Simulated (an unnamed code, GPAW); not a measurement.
# TiSeS (model structure) sheet: optical absorption, part 2 of 2

Wanted: the polarisability per area and the absorbance of a TiSeS (model structure) sheet. The structure is a model built here, which may or may not match a known phase. The cell is first relaxed with the unnamed code.

GPAW 26.7.0; DFT, PBE, plane-wave PAW (GPAW data sets), scalar-relativistic, RPA, optical limit.

So far: The starting structure; Relaxation.

## Step 3: Ground state

First the ground state: is it a metal or has it a gap?

This step: DFT, PBE, plane-wave PAW (GPAW data sets), scalar-relativistic, ground state (GPAW 26.7.0).

The cell differs from the one that the last finished run ended in (c 29.611 → 18.803 Å).

Contents of gs.py:

```python
from ase import Atoms
from ase.dft.bandgap import bandgap
from gpaw import GPAW, PW, FermiDirac

atoms = Atoms(['Se', 'Ti', 'S'],
              cell=[[3.468972332998, 0.000000002786, 0.000000000000],
                    [-1.734486168912, 3.004218164009, 0.000000000000],
                    [0.000000000000, 0.000000000000, 18.803164280000]],
              scaled_positions=[[0.666666666667, 0.333333333333, 0.579086738700],
                                [0.000000000000, 1.000000000000, 0.492326811700],
                                [0.333333333333, 0.666666666667, 0.420913261300]],
              pbc=[True, True, False])
atoms.calc = GPAW(mode=PW(450), xc='PBE', kpts={'size': (7, 7, 1), 'gamma': True},
                  occupations=FermiDirac(0.05), maxiter=150, txt='gs.txt')
print('energy (eV)', atoms.get_potential_energy())
print('Fermi level (eV)', atoms.calc.get_fermi_level())
print('valence electrons', atoms.calc.get_number_of_electrons())
print('gap (eV)', bandgap(atoms.calc, output=None)[0])
print('direct gap (eV)', bandgap(atoms.calc, direct=True, output=None)[0])
atoms.calc.write('gs.gpw')
```

Command:

```bash
$ OMP_NUM_THREADS=1 python gs.py
```

Numbers of over 12 decimals in the logs are rounded to 6 here.

The program printed:

```text
__  _  _
 | _ |_)|_||  |
 |__||  | ||/\| - 26.7.0

Versions:
  Python: 3.12.14
  ASE:    3.29.0
  Numpy:  2.5.5
  Scipy:  1.18.1
  Libxc:  7.0.0

Input parameters:
  mode=PW(ecut=450.000000),
  kpts=MonkhorstPack(size=(7, 7, 1), gamma=True),
  maxiter=150,
  occupations=Occupations(name='fermi-dirac', width=0.05, fixmagmom=False),
  xc=XC(name='PBE')

Diagonalizing LCAO Hamiltonian
Converting LCAO to pw mode

                Se
        Ti

            S

Atoms  # Å, Bohr magnetons
|   | symbol |         x |        y |         z |    initial magnetic moments |
| 0 |     Se |  1.734486 | 1.001406 | 10.888663 | ( 0.0000,  0.0000,  0.0000) |
| 1 |     Ti | -1.734486 | 3.004218 |  9.257302 | ( 0.0000,  0.0000,  0.0000) |
| 2 |      S | -0.000000 | 2.002812 |  7.914501 | ( 0.0000,  0.0000,  0.0000) |

Unit cell  # Å
| periodic |         x |        y |         z |   lengths |     angles |
|      yes |  3.468972 | 0.000000 |  0.000000 |  3.468972 |  90.000000 |
|      yes | -1.734486 | 3.004218 |  0.000000 |  3.468972 |  90.000000 |
|       no |  0.000000 | 0.000000 | 18.803164 | 18.803164 | 120.000000 |

Number of symmetries: 6
Symmetry operations  # r_c * U_cc + t_c -> r_c
|   | kind |            matrix            |
| 0 |  σ   |  1, 1, 0,  0,-1, 0,  0, 0, 1 |
| 1 |  E   |  1, 0, 0,  0, 1, 0,  0, 0, 1 |
| 2 |  C3  |  0, 1, 0, -1,-1, 0,  0, 0, 1 |
| 3 |  σ   |  0,-1, 0, -1, 0, 0,  0, 0, 1 |
| 4 |  σ   | -1, 0, 0,  1, 1, 0,  0, 0, 1 |
| 5 |  C3  | -1,-1, 0,  1, 0, 0,  0, 0, 1 |

BZ-sampling:
  Number of BZ points: 49
  Number of IBZ points: 8

  Monkhorst-Pack size: [7, 7, 1]
  Monkhorst-Pack shift: [0, 0, 0]

K-points  # in reciprocal-cell coordinates
|   |                                coordinates |     weight |
| 0 | (  0.00000000,   0.00000000,   0.00000000) | 0.02040816 |
| 1 | (  0.14285714,   0.00000000,   0.00000000) | 0.12244898 |
| 2 | (  0.28571429,  -0.14285714,   0.00000000) | 0.12244898 |
| 3 | (  0.28571429,   0.00000000,   0.00000000) | 0.12244898 |
| 4 | (  0.42857143,  -0.14285714,   0.00000000) | 0.24489796 |
| 5 | (  0.42857143,   0.00000000,   0.00000000) | 0.12244898 |
| 6 | (  0.42857143,   0.28571429,   0.00000000) | 0.12244898 |
| 7 | (  0.42857143,   0.42857143,   0.00000000) | 0.12244898 |

Plane wave coefficients: 4282
Cutoff: 450.000000 eV

Spin-components: 1 (collinear spins)
Bands:           19
Projectors:      16
Spin-degeneracy: 2
Datatype:        complex128

Parallelization:
  kpt:    1
  domain: 1
  band:   1

Density:
  Valence electrons: 24.0
  Components: 1
  Grid points: [18 18 96]
  Charge: 0.0  # |e|

Potential:
  Grid points: [18 18 96]

species:
  Se:
    name:    Selenium
    id:
    Z:       34.0
    valence: 6
    core:    28
    charge:  0.0  # [|e|]
    compensation charges:
      type: gauss
      rc: 0.27  # [Å]
      lmax: 2
    cutoffs:
      filter: 1.77  # [Å]
      core: 2.67  # [Å]
    projectors
    | kind |    occ | energy [eV] | rcut [Å] |
    |   4s |  2.000 |     -17.277 |    0.847 |
    |   4p |  4.000 |      -6.512 |    1.005 |
    |    s |        |       9.935 |    0.847 |
    |    p |        |      20.699 |    1.005 |
    |    d |        |       0.000 |    0.847 |

    Using partial waves for Se as LCAO basis

  Ti:
    name:    Titanium
    id:
    Z:       22.0
    valence: 12
    core:    10
    charge:  0.0  # [|e|]
    compensation charges:
      type: gauss
      rc: 0.38  # [Å]
      lmax: 2
    cutoffs:
      filter: 2.23  # [Å]
      core: 1.02  # [Å]
    projectors
    | kind |    occ | energy [eV] | rcut [Å] |
    |   3s |  2.000 |     -62.623 |    1.270 |
    |   4s |  2.000 |      -4.466 |    1.270 |
    |   3p |  6.000 |     -38.862 |    1.058 |
    |   4p |  0.000 |      -1.466 |    1.058 |
    |   3d |  2.000 |      -4.258 |    1.058 |
    |    d |        |      22.953 |    1.058 |

    Using partial waves for Ti as LCAO basis

  S:
    name:    Sulfur
    id:
    Z:       16.0
    valence: 6
    core:    10
    charge:  0.0  # [|e|]
    compensation charges:
      type: gauss
      rc: 0.24  # [Å]
      lmax: 2
    cutoffs:
      filter: 1.77  # [Å]
      core: 1.66  # [Å]
    projectors
    | kind |    occ | energy [eV] | rcut [Å] |
    |   3s |  2.000 |     -17.254 |    0.974 |
    |   3p |  4.000 |      -7.008 |    0.979 |
    |    s |        |       9.957 |    0.974 |
    |    p |        |      20.203 |    0.979 |
    |    d |        |       0.000 |    0.900 |

    Using partial waves for S as LCAO basis

Reference energy: -100185.166310  # eV

eigensolver:
  PPCG
  Converge bands: occupied
  niter=2

density mixing:
  MSR1-Mixer
  Pratt-step length: 0.05
  Maximum mixing coefficient: 0.75
  Old densities: 10
  SVD Regularization: 0.005
  Good broyden scale: 1.0
  Trust region scale: 1.0
  Backstep threshold: 4.0
  History deletion threshold: 6.0
  Fourier metric: weight=20.0, sigma=0.015

occupation numbers:
  Fermi-Dirac:
    width: 0.0500  # eV

poisson solver:
  ecut: 3600.000000  # eV

xc functional:
  name: PBE with 2 nearest neighbor stencil

convergence criteria:
- Maximum [total energy] change in last 3 cyles: 0.0005 eV / valence electron
- Maximum integral of absolute [dens]ity change: 0.0001 electrons / valence electron
- Maximum integral of absolute [eigenst]ate change: 4e-08 eV^2 / valence electron
maximum number of iterations: 150

SCF iterations
|iter     |      energy | eigst |  dens |
|iter:   1||  -18.457618 | +0.02 |       |
|iter:   2||  -18.262424 | -1.79 | -1.07 |
|iter:   3||  -17.877794 | -1.53 | -1.14 |
|iter:   4||  -17.906078 | -1.91 | -1.47 |
|iter:   5||  -17.858336 | -2.13 | -1.60 |
|iter:   6||  -17.858535 | -3.16 | -1.87 |
|iter:   7||  -17.857947c| -4.05 | -2.59 |
|iter:   8||  -17.857921c| -4.83 | -3.05 |
|iter:   9||  -17.857918c| -5.48 | -3.42 |
|iter:  10||  -17.857918c| -5.93 | -4.16c|
|iter:  11||  -17.857918c| -6.43 | -4.76c|
|iter:  12||  -17.857918c| -6.82 | -5.38c|
|iter:  13||  -17.857918c| -7.26 | -5.94c|
|iter:  14||  -17.857918c| -7.52c| -6.33c|

Converged in 14 steps
Energy contributions relative to reference atoms: (reference = -100185.166310)

Energy contributions:
  Kinetic:          21.432623
  Coulomb:         -23.539619
  Zero:              0.022371
  External:          0.000000
  Xc:              -15.769092
  Entropy:          -0.008402
  Spinorbit:         0.000000
  ----------------------------
  Free energy:     -17.862119
  Extrapolated:    -17.857918

dipole moment: (-4.997573, -9.906675, 0.006332)  # |e|*Ang

Fermi level: -1.807
Eigenvalues  # (at kpt = [0.000, 0.000, 0.000])
| band index |      eig [eV] | occ [0-2] |
|          0 |       -59.505 |     2.000 |
|        ... |               |           |
|          2 |       -35.714 |     2.000 |
|          3 |       -35.714 |     2.000 |
|          4 |       -15.501 |     2.000 |
|          5 |       -14.453 |     2.000 |
|          6 |        -6.447 |     2.000 |
|          7 |        -4.515 |     2.000 |
|          8 |        -4.515 |     2.000 |
|          9 |        -3.400 |     2.000 |
|         10 |        -1.485 |     0.003 |
|         11 |        -1.485 |     0.003 |
|         12 |        -1.396 |     0.001 |
|         13 |        -1.396 |     0.001 |
|         14 |        -0.829 |     0.000 |
|         15 |         1.692 |     0.000 |
|         16 |         1.692 |     0.000 |
|         17 |         2.926 |     0.000 |
|         18 |         3.365 |     0.000 |

No gap
No difference between direct/indirect transitions
vacuum-level: 3.634  # V

--- standard output ---
energy (eV) -17.857918
Fermi level (eV) -1.806616
valence electrons 24.0
gap (eV) 0.0
direct gap (eV) 0.0
```

Read-outs, printed or worked out from the files:

```
energy       : -17.86 eV
Fermi energy : -1.807 eV
electrons    : 24
```

There are states at the Fermi level within the smearing, so the occupations stay smeared and the carriers get a Drude term.

## Step 4: Bands for the response

The response needs many more empty bands than the density does.

This step: DFT, PBE, plane-wave PAW (GPAW data sets), scalar-relativistic, bands at fixed density (GPAW 26.7.0).

Contents of nscf.py:

```python
from ase.dft.bandgap import bandgap
from gpaw import GPAW, FermiDirac

calc = GPAW('gs.gpw').fixed_density(kpts={'size': (24, 24, 1), 'gamma': True}, nbands=53, convergence={'bands': 47},
                                    occupations=FermiDirac(0.05), txt='nscf.txt')
print('gap (eV)', bandgap(calc, output=None)[0])
print('direct gap (eV)', bandgap(calc, direct=True, output=None)[0])
print('top band over the Fermi level (eV)', min(calc.get_eigenvalues(kpt=k)[46] for k in range(len(calc.get_ibz_k_points()))) - calc.get_fermi_level())
calc.write('full.gpw', mode='all')
```

Command:

```bash
$ OMP_NUM_THREADS=1 python nscf.py
```

The program printed:

```text
Diagonalizing LCAO Hamiltonian
Converting LCAO to pw mode
convergence criteria:
- Maximum integral of absolute [eigenst]ate change: 4e-08 eV^2 / valence electron
maximum number of iterations: 150

SCF iterations
|iter     |      energy | eigst |  dens |
|iter:   1||             | +3.42 |       |
|iter:   2||             | +2.04 |       |
|iter:   3||             | +1.14 |       |
|iter:   4||             | +0.05 |       |
|iter:   5||             | -0.98 |       |
|iter:   6||             | -1.87 |       |
|iter:   7||             | -2.68 |       |
|iter:   8||             | -3.45 |       |
|iter:   9||             | -4.16 |       |
|iter:  10||             | -4.80 |       |
|iter:  11||             | -5.37 |       |
|iter:  12||             | -5.92 |       |
|iter:  13||             | -6.36 |       |
|iter:  14||             | -6.72 |       |
|iter:  15||             | -7.07 |       |
|iter:  16||             | -7.39 |       |
|iter:  17||             | -7.67c|       |
SCF steps: 17
  __  _  _
 | _ |_)|_||  |
 |__||  | ||/\| - 26.7.0

Versions:
  Python: 3.12.14
  ASE:    3.29.0
  Numpy:  2.5.5
  Scipy:  1.18.1
  Libxc:  7.0.0

Input parameters:
  mode=PW(ecut=450.000000),
  convergence={'bands': 47},
  gpts=array([18, 18, 96]),
  kpts=MonkhorstPack(size=(24, 24, 1), gamma=True),
  maxiter=150,
  nbands=53,
  occupations=Occupations(name='fermi-dirac', width=0.05, fixmagmom=False),
  parallel={},
  xc=XC(name='PBE')

--- standard output ---
gap (eV) 0.0
direct gap (eV) 0.0
top band over the Fermi level (eV) 17.174587
```

## Step 5: Dielectric function, RPA

Transitions between filled and empty bands, summed over the zone, give the optical response, so mesh, band count and broadening shape it.

The induced potential is part of this response.

This step: DFT, PBE, plane-wave PAW (GPAW data sets), scalar-relativistic, RPA, optical limit (GPAW 26.7.0).

Contents of df.py:

```python
from gpaw.response.df import DielectricFunction

df = DielectricFunction('full.gpw', frequencies={'type': 'nonlinear', 'domega0': 0.03, 'omega2': 8},
                        ecut=50,
                        eta=0.1,
                        nbands=47,
                        truncation='2D',
                        rate=0.05,
                        txt='df.txt')
for direction in ['x', 'z']:
    df.get_polarizability(xc='RPA', direction=direction, filename=f'df_{direction}.csv')
```

Command:

```bash
$ OMP_NUM_THREADS=1 python df.py
```

The program printed:

```text
Using integrator: PointIntegrator
NonLinearFrequencyDescriptor(from 0.000 to 79.533 eV, 519 points)
Nonperiodic BCs:  [False False  True]
Using integrator: PointIntegrator
NonLinearFrequencyDescriptor(from 0.000 to 79.533 eV, 519 points)
Nonperiodic BCs:  [False False  True]
Using integrator: PointIntegrator

Calculating chi0 body with:
    Ground state adapter containing:
    Number of spins: 1
    Number of kpoints: 576
    Number of irreducible kpoints: 61
    Number of completely occupied states: 10
    Number of partially occupied states: 14

    Linear response parametrization:
    q_c: [0.0, 0.0, 0.0]
    Number of frequency points: 519
    Planewave cutoff: 50.0
    Number of bands: 47
    Number of planewaves: 129
    Broadening (eta): 0.1

Integrating chi0 body.

Symmetries of q_c:
    Direct symmetries (Uq -> q): 6
    Indirect symmetries (TUq -> q): 6
In total 12 allowed symmetries.

61 groups of equivalent kpoints. 89.409722% reduction.

Integral kind: spectral function

Calculating chi0 optical extensions with:
    Ground state adapter containing:
    Number of spins: 1
    Number of kpoints: 576
    Number of irreducible kpoints: 61
    Number of completely occupied states: 10
    Number of partially occupied states: 14

    Linear response parametrization:
    Number of frequency points: 519
    Planewave cutoff: 50.0
    Number of bands: 47
    Number of planewaves: 129
    Broadening (eta): 0.1
Integrating chi0 head and wings.

Symmetries of q_c:
    Direct symmetries (Uq -> q): 6
    Indirect symmetries (TUq -> q): 6
In total 12 allowed symmetries.

61 groups of equivalent kpoints. 89.409722% reduction.

Integral kind: spectral function wings

Calculating drude chi0 with:
    Number of frequency points:519
    Plasma frequency decay rate: 0.05 eV

    Ground state adapter containing:
    Number of spins: 1
    Number of kpoints: 576
    Number of irreducible kpoints: 61
    Number of completely occupied states: 10
    Number of partially occupied states: 14

Symmetries of q_c:
    Direct symmetries (Uq -> q): 6
    Indirect symmetries (TUq -> q): 6
In total 12 allowed symmetries.

61 groups of equivalent kpoints. 89.409722% reduction.

Integral kind: intraband
Plasma frequency:
[[1.37-0.j 0.  -0.j 0.  +0.j]
 [0.  -0.j 1.37-0.j 0.  +0.j]
 [0.  +0.j 0.  +0.j 0.  -0.j]]
```

Numbers from this step:

| Quantity | Value |
| --- | --- |
| strongest absorbance peak | 3.903 eV |
| peak absorbance | 12.15 % |

Some rows of df_x.csv (energy; Re and Im without local fields; Re and Im with them):

```text
0.000000, 1142.542929, -0.000000, 1141.975809, -0.000000
0.460735, -0.337085, 5.798126, -0.806115, 5.750773
0.943989, 9.128723, 9.035618, 8.542304, 8.706951
1.451455, -4.710817, 13.067995, -4.384759, 13.552696
1.984998, -0.652009, 3.420993, -1.109923, 3.362078
2.546682, 1.678415, 3.909493, 1.433707, 3.630177
3.138794, 2.024909, 3.247825, 1.816132, 3.072398
3.763875, 2.631199, 5.310516, 2.107229, 4.815737
4.424758, -0.622562, 5.013664, -0.392923, 4.664081
5.124608, -1.723801, 2.680809, -1.660100, 2.793600
5.866977, -1.422878, 1.860393, -1.528070, 1.838292
6.655862, -0.627377, 0.949094, -0.772567, 0.936113
7.495775, 0.500133, 1.336073, 0.262787, 1.271319
8.391833, 0.470984, 1.365184, 0.151797, 1.181069
9.349861, -0.050561, 2.067407, -0.309195, 1.692151
10.376517, -0.818787, 2.241795, -0.756948, 1.592932
11.479449, -0.950809, 1.500460, -0.732876, 0.966692
12.667487, -1.130892, 1.098816, -0.690980, 0.867536
13.950874, -1.209060, 0.861835, -0.566006, 0.815046
15.341572, -0.940216, 0.459371, -0.653510, 0.527130
16.853625, -0.765210, 0.272197, -0.437714, 0.496802
```

The absorbance of the free sheet, E ∥ x has structure finer than the step of the table below, so its rows give means over 0.5 eV, whole bins alone (the curve runs from 0.305 to 17.2 eV). Peaks (eV: height): 1.42: 11.8, 3.89: 12.1, 5.51: 9.14, 7.67: 7.35, 10.17: 10.9, 16.96: 5.21.

Table of absorbance of the free sheet, E ∥ x by photon energy; means over each step:

```csv
photon energy (eV),"absorbance of the free sheet, E ∥ x (%)"
1.0,6.30
1.5,8.59
2.0,4.19
2.5,5.08
3.0,5.70
3.5,8.00
4.0,11.2
4.5,11.3
5.0,9.53
5.5,8.13
6.0,5.80
6.5,4.20
7.0,3.68
7.5,5.93
8.0,6.11
8.5,7.10
9.0,9.01
9.5,8.85
10.0,9.70
10.5,9.44
11.0,7.68
11.5,6.63
12.0,6.37
12.5,6.90
13.0,6.08
13.5,6.03
14.0,6.52
14.5,5.76
15.0,5.43
15.5,4.49
16.0,3.84
16.5,4.38
```

The Im polarisability per area has structure finer than the step of the table below, so its rows give means over 1 eV, whole bins alone (the curve runs from 0.305 to 17.2 eV). Peaks (eV: height): E ∥ x 1.2: 15.9, 3.9: 5.60; E ∥ z 8.1: 0.139, 12.3: 0.250.

Im polarisability per area against photon energy; means over each step:

| photon energy (eV) | E ∥ x (Å) | E ∥ z (Å) |
| --- | --- | --- |
| 1 | 10.4 | 6.2e-4 |
| 2 | 4.10 | 0.00248 |
| 3 | 3.41 | 0.00700 |
| 4 | 4.66 | 0.00868 |
| 5 | 3.41 | 0.0106 |
| 6 | 1.71 | 0.0307 |
| 7 | 0.955 | 0.0674 |
| 8 | 1.32 | 0.103 |
| 9 | 1.69 | 0.0747 |
| 10 | 1.63 | 0.108 |
| 11 | 1.22 | 0.156 |
| 12 | 0.923 | 0.219 |
| 13 | 0.804 | 0.196 |
| 14 | 0.751 | 0.175 |
| 15 | 0.590 | 0.229 |
| 16 | 0.414 | 0.318 |

Table of Re polarisability per area by photon energy:

```
photon energy (eV)  E ∥ x (Å)  E ∥ z (Å)
               0.5       1.23      0.367
               1.0       8.17      0.368
               1.5      -5.59      0.371
               2.0     -0.984      0.374
               2.5       1.51      0.380
               3.0       1.31      0.377
               3.5       1.73      0.384
               4.0      0.274      0.390
               4.5     -0.592      0.396
               5.0      -1.75      0.407
               5.5      -1.27      0.421
               6.0      -1.39      0.445
               6.5     -0.841      0.441
               7.0     -0.213      0.443
               7.5      0.263      0.438
               8.0     -0.168      0.463
               8.5      0.358      0.408
               9.0     0.0201      0.426
               9.5     -0.381      0.464
              10.0     -0.209      0.501
              10.5     -0.704      0.488
              11.0     -0.875      0.505
              11.5     -0.727      0.504
              12.0     -0.604      0.485
              12.5     -0.660      0.432
              13.0     -0.640      0.439
              13.5     -0.570      0.452
              14.0     -0.595      0.475
              14.5     -0.652      0.532
              15.0     -0.650      0.588
              15.5     -0.654      0.582
              16.0     -0.539      0.611
              16.5     -0.450      0.643
              17.0     -0.492      0.597
```

## Step 6: Outcome

- strongest absorbance peak: 3.90 eV
- peak absorbance: 12.2 %

What this shows: At this level (PBE, RPA) the TiSeS sheet is metallic or nearly so and absorbs 3.9 % of green light at normal incidence. In the base run the highest peak of the absorbance, the carriers’ rise at the lowest energies apart, is 12.2 % of normally incident light, at 3.90 eV (E ∥ x, up to 17 eV). The carriers' damping of 0.05 eV is typed, not computed; it shapes the response at the lowest energies. The run has no spin polarisation; magnetic order or correlation, untested here, could change the spectrum. The sum runs over mesh points, so small or evenly spaced maxima can still be ripples of the mesh. The curves end at 17 eV, about where the summed bands run out. GPAW gives the polarisability directly, with the Coulomb interaction cut off across the sheet. In this version of GPAW the matrix elements of the optical limit are incomplete, which can lower ε − 1 by up to a tenth where first-row anions or d states rule, and shift it by more in d metals. GPAW's carrier term has the form −ωp²/(ω + i·rate)², which damps like twice the rate and fails at low energy, so the curves leave the lowest energies out.

[Machine, clock and banner lines and Python warnings are left out of the logs.]

[Logs are printed without paths, hosts, clocks, repeated set-up lines and the standing remarks that a program may print on its own settings, such as how far it seeks lower states.]

[Hosts, paths, dates, database ids (printed as entryN), source tags and the programs' standing remarks are cut or masked in the printed files.]
